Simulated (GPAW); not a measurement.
# In-plane refractive index and group index of HfS₂ from a single-oscillator fit

## What is wanted

A waveguide or resonator made from HfS₂ needs the index $n$ for its phase condition and the group index $n_g$ for pulse delay and mode spacing. HfS₂ is layered, and light at normal incidence on a flake has its field in the layer plane, the direction treated here. A two-parameter formula would be convenient in design work. The question is whether two values of the index far below the absorption edge fix it well enough for use nearer the edge.

## The model

The starting point is the Kramers–Kronig relation. Below the edge $\varepsilon_2=0$, so $n^2=\varepsilon_1$ and

$$n^2(E)-1=\frac{2}{\pi}\int_0^\infty\frac{E'\varepsilon_2(E')}{E'^2-E^2}\,dE'.$$

The one approximation of the model is to gather all absorption into a single line, $\varepsilon_2(E')=\tfrac{\pi}{2}E_d\,\delta(E'-E_0)$. The integral then gives the form of Wemple and DiDomenico,

$$n^2-1=\frac{E_dE_0}{E_0^2-E^2},\qquad y\equiv\frac{1}{n^2-1}=\frac{E_0}{E_d}-\frac{E^2}{E_0E_d}.$$

Thus $y$ is linear in $E^2$, with intercept $y_0=E_0/E_d$ and slope $-s$, where $s=1/(E_0E_d)$. It follows that $E_0=\sqrt{y_0/s}$ and $E_d=1/\sqrt{y_0s}$.

To see what $E_0$ means for a real spectrum, expand the integrand in $E^2$:

$$n^2-1=M_{-1}+M_{-3}E^2+\dots,\qquad M_{-k}=\frac{2}{\pi}\int_0^\infty\frac{\varepsilon_2(E')}{E'^k}\,dE'.$$

The oscillator gives $E_d/E_0+(E_d/E_0^3)E^2+\dots$. Matching the two terms yields $E_0^2=M_{-1}/M_{-3}$, so $E_0$ is an average over the whole absorption spectrum.

For the group index, differentiate $n^2-1=1/y$. This gives $2n\,dn/dE=2sE(n^2-1)^2$, and therefore

$$n_g=n+E\frac{dn}{dE}=n+\frac{(n^2-1)^2sE^2}{n}.$$

The sign of the model's error can also be derived. Write $x=E^2$ and $F(x)=n^2-1=\int w\,dE'/(E'^2-x)$, with $w=(2/\pi)E'\varepsilon_2\ge0$. Then $F'=\int w\,dE'/(E'^2-x)^2$ and $F''=2\int w\,dE'/(E'^2-x)^3$. The Cauchy–Schwarz inequality gives $F'^2\le FF''/2$, so

$$\frac{d^2}{dx^2}\frac{1}{F}=\frac{2F'^2-FF''}{F^3}\le0.$$

The true $y$ bends downwards. Beyond the second fitted point it lies below the straight line and falls more steeply, so the fit must give both $n$ and $n_g$ too low there.

## Data

The inputs are computed with the local-density approximation (LDA) for independent particles. Starting structures of one or more of the runs came from the Materials Project.

| quantity | symbol | value | unit | origin |
| --- | --- | --- | --- | --- |
| origin of the cell | $\text{cell}$ | relaxed in a database (semilocal DFT) | – | structure |
| k-point mesh of the calculation | $\mathbf{k}$ | 12×12×8 | – | setting of the run |
| Lorentzian broadening of the spectrum | $\eta$ | 0.1 | eV | setting of the run |
| least direct gap | $E_g^{dir}$ | 1.784 | eV | computed [1] |
| first photon energy | $E_a$ | 0.4607 | eV | chosen condition |
| ε₁ there | $\varepsilon_a$ | 10.670 | – | computed [2] |
| second photon energy | $E_b$ | 0.8782 | eV | chosen condition |
| ε₁ there | $\varepsilon_b$ | 11.315 | – | computed [2] |
| photon energy of the prediction | $E_c$ | 1.348 | eV | chosen condition |
| least gap (indirect), without dipole strength at fixed ions | $E_g^{ind}$ | 1.040 | eV | computed [1] |
| static constant in the RPA with local fields | $\varepsilon_{LF}$ | 9.370 | – | computed [2] |

[1] Computed: GPAW 26.7.0, DFT, LDA, plane-wave PAW (GPAW data sets), scalar-relativistic, bands on a dense mesh at fixed density.

[2] Computed: GPAW 26.7.0, DFT, LDA, plane-wave PAW (GPAW data sets), scalar-relativistic, linear-response TDDFT, optical limit.

Constants: $hc$ = 1239.8 eV nm.

## Working

The two values of $\varepsilon_1$ give

$$y_a=\frac{1}{10.670-1}=0.10341,\qquad y_b=\frac{1}{11.315-1}=0.096946.$$

The slope and intercept are

$$s=\frac{0.10341-0.096946}{(0.8782^2-0.4607^2)\ \text{eV}^2}=\frac{0.006464}{0.5590\ \text{eV}^2}=0.01156\ \text{eV}^{-2},$$

$$y_0=0.10341+0.01156\times0.4607^2=0.10586.$$

Since $y_0$ has no unit and $s$ is in $\text{eV}^{-2}$, both parameters come out in eV:

$$E_0=\sqrt{\frac{0.10586}{0.01156}}\ \text{eV}=3.03\ \text{eV},$$

$$E_d=\frac{1}{\sqrt{0.10586\times0.01156}}\ \text{eV}=28.6\ \text{eV}.$$

The slope rests on a small difference, so these keep about three figures. The oscillator lies at $3.03/1.784=1.70$ times the least direct gap. At zero photon energy,

$$n^2(0)=1+\frac{1}{0.10586}=10.45.$$

The prediction is made at $E_c=1.348$ eV, or $\lambda_c=1239.8/1.348=919.7$ nm:

$$n_c=\sqrt{1+\frac{1}{0.10586-0.02101}}=\sqrt{1+\frac{1}{0.08485}}=3.576,$$

where $0.02101=0.01156\times1.348^2$. The group index is

$$n_g=3.576+\frac{(3.576^2-1)^2\times0.01156\times1.348^2}{3.576}=4.392.$$

| step | symbol | value | unit |
| --- | --- | --- | --- |
| 1/(n² − 1) at the first energy | $y_a$ | 0.10341 | – |
| the same at the second energy | $y_b$ | 0.096946 | – |
| minus the slope against E² | $s$ | 0.01156 | 1/eV² |
| intercept | $y_0$ | 0.10586 | – |
| oscillator energy | $E_0$ | 3.03 | eV |
| dispersion energy | $E_d$ | 28.6 | eV |
| static limit of n² | $n^2(0)$ | 10.45 | – |
| predicted index | $n_c$ | 3.576 | – |
| wavelength of the prediction | $\lambda_c$ | 919.7 | nm |
| group index | $n_g$ | 4.392 | – |
| oscillator energy over the least direct gap | $E_0/E_g^{dir}$ | 1.70 | – |

## How well the oscillator does

The references come from the same computed spectrum as the inputs, so the comparison tests the oscillator's shape and not the LDA. The reference group index uses a centred difference: the computed $n$ just below $E_c$ is subtracted from that just above, the result is divided by their separation and multiplied by $E_c$, and $n$ is added.

| quantity | model | reference value | unit | model less reference |
| --- | --- | --- | --- | --- |
| index at the third energy, against the root of the computed ε₁ | 3.576 | 3.608 (a) | – | −0.032 (−0.9 %) |
| group index, against a centred difference of the computed index curve | 4.392 | 4.663 (a) | – | −0.27 (−5.8 %) |
| static limit, against the computed ε∞ (independent particles) | 10.45 | 10.46 (a) | – | −0.010 (−0.1 %) |
| oscillator energy, beside the highest peak of the computed ε₂ (a related, not identical, quantity) | 3.03 | 2.432 (a) | eV | +0.598 (+25 %) |

(a) Full calculation, as in [2].

The static limits agree. At $E_c$ the index is low by 0.032, or 0.9 %, and the group index by 5.8 %, both in the direction derived above. The dispersive part alone, $n_g-n$, is 0.816 from the fit and about 1.1 from the full curve, so the oscillator recovers only about three quarters of it.

The spectrum's broadening of 0.1 eV is a minor matter for the index. Replacing $E$ by $E+i\eta$ and expanding changes $\varepsilon_1$ by $-\tfrac12\eta^2\,d^2\varepsilon_1/dE^2$. With the oscillator's own curvature this is a few hundredths at $E_c$, or less than 0.01 in $n$.

## The answer and its doubt

The fit with $E_0=3.03$ eV and $E_d=28.6$ eV reproduces the computed index to within one per cent up to 1.348 eV, which is adequate where that tolerance is enough. It is not adequate for group delay there; the computed curve, with $n=3.608$ and $n_g=4.663$, should be used instead.

For a real crystal, the doubt in the computed spectrum is larger than the error of the fit:

- **Gap.** The LDA places the edge too low. With fixed dipole matrix elements $E_d$ stays constant, and the static $n^2-1$ varies as $1/E_0$. Raising $E_0$ by a rough 0.5 to 1 eV would lower the static $n$ by about 7 to 12 %. It would also weaken the dispersion, so $n$ at 1.348 eV would fall by more. Excitons return some strength towards the edge.
- **Local fields.** Including them lowers the computed static constant from 10.46 to 9.370, which is about 5 % in $n$.
- **Layer spacing.** Semilocal relaxation tends to set weakly bound layers too far apart. The in-plane polarisabilities of the layers add, so $n^2-1$ varies inversely with the spacing. This error makes the computed index too low, probably by one or two per cent.

On balance the computed index is probably too high, perhaps by ten per cent or more.

Two limits on use follow. The value 10.45 is purely electronic and is not the low-frequency permittivity of a capacitor, to which the polar lattice adds. Also, $E_c$ lies above the computed indirect gap of 1.040 eV. The fixed-ion spectrum has no transitions there, only the tail of the broadening, but a real crystal absorbs weakly, with the help of phonons, above its own indirect gap. That gap should be higher than the LDA value, and transparency at 919.7 nm needs to be confirmed by measurement.

A better number would come from a calculation with quasiparticle energies and excitons at the measured lattice constants. Ellipsometry would give $n$ directly, and the spacing of interference fringes in a flake of known thickness would give $n_g$.

## What the miss says about HfS₂

A single absorption line would make $y$ exactly straight, so the shortfall reflects the spread of the absorption in energy. In HfS₂ the edge transitions lead from sulfur $p$ to hafnium $d$ states, and the highest computed peak of $\varepsilon_2$, at 2.432 eV, lies only about 0.65 eV above the least direct gap. The fitted $E_0$ is higher than this peak because it also averages over absorption at larger energies. Far below the edge that average is all the light senses. At 1.348 eV the nearby $p$–$d$ transitions count for more than the average allows, and they show first in the slope of the index.

Wall times in the study that this comes from, which may hold more runs than are used here (GPAW, LDA, HfS2, 3 atoms, cutoff 400 eV), all on 1 thread of Arm Neoverse V1, shared host:

| run | k-mesh | local-field cutoff | wall time |
| --- | --- | --- | --- |
| SCF | 9×9×4 | – | 20 s |
| states at fixed density | 12×12×8 | – | 3.4 min |
| dielectric function | 12×12×8 | 80 eV | 36 s |

Each time is that of one step. Some steps read the files of earlier runs, which need not all be listed here.
